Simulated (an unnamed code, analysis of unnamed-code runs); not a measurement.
Records of electronic-structure calculations.

Na2WO4 (Fd-3m), O_i hop between interstitial places: barriers by charge state. The cell holds 57 atoms: 16 Na, 8 W and 33 O. Cell: a = 9.109 Å, b = 9.109 Å, c = 9.109 Å, α = 90.0°, β = 90.0°, γ = 90.0°. It derives from Na2WO4 (space group Fd-3m). Nearest the centre at fractional (0.512, 0.512, 0.352): W24 at 1.36 Å, O52 at 1.39 Å, O53 at 1.67 Å, O57 at 1.93 Å, Na16 at 2.63 Å, O26 at 2.64 Å, Na9 at 2.70 Å, O47 at 2.76 Å. The calculation used plane-wave PAW DFT, PBEsol; nudged elastic band between two relaxed defect structures (and 2 further levels or steps) in the unnamed code and analysis of the unnamed code runs 0.2.0, with cutoff 420 eV, 1×1×1 k-mesh, hop length ideal 2.92307 Å, images 5, climbing True, optimiser quadratic models, initial path idpp, NEB f tol 0.04 eV/Å in one of its runs. The barrier at charge minus 2 is 0.11 eV and the barrier at charge 0 is 2.07 eV. It took 2 runs, 32 min in all on 4 threads of Arm Neoverse V2, shared host (the runs of this entry). The barrier is lowest at charge −2 (0.11 eV) and highest at 0 (2.07 eV). No image-charge correction is applied. One k-point samples the zone, so gaps and level spacings can miss the band edges. The program's warnings: symmetry auto disabled. Limits: one k-point off the zone centre stands for the whole zone; spin–orbit coupling, which can matter with heavy atoms, is left out.

[Hosts, paths, dates, database ids (printed as entryN), source tags and the programs' standing remarks are cut or masked in the printed files.]
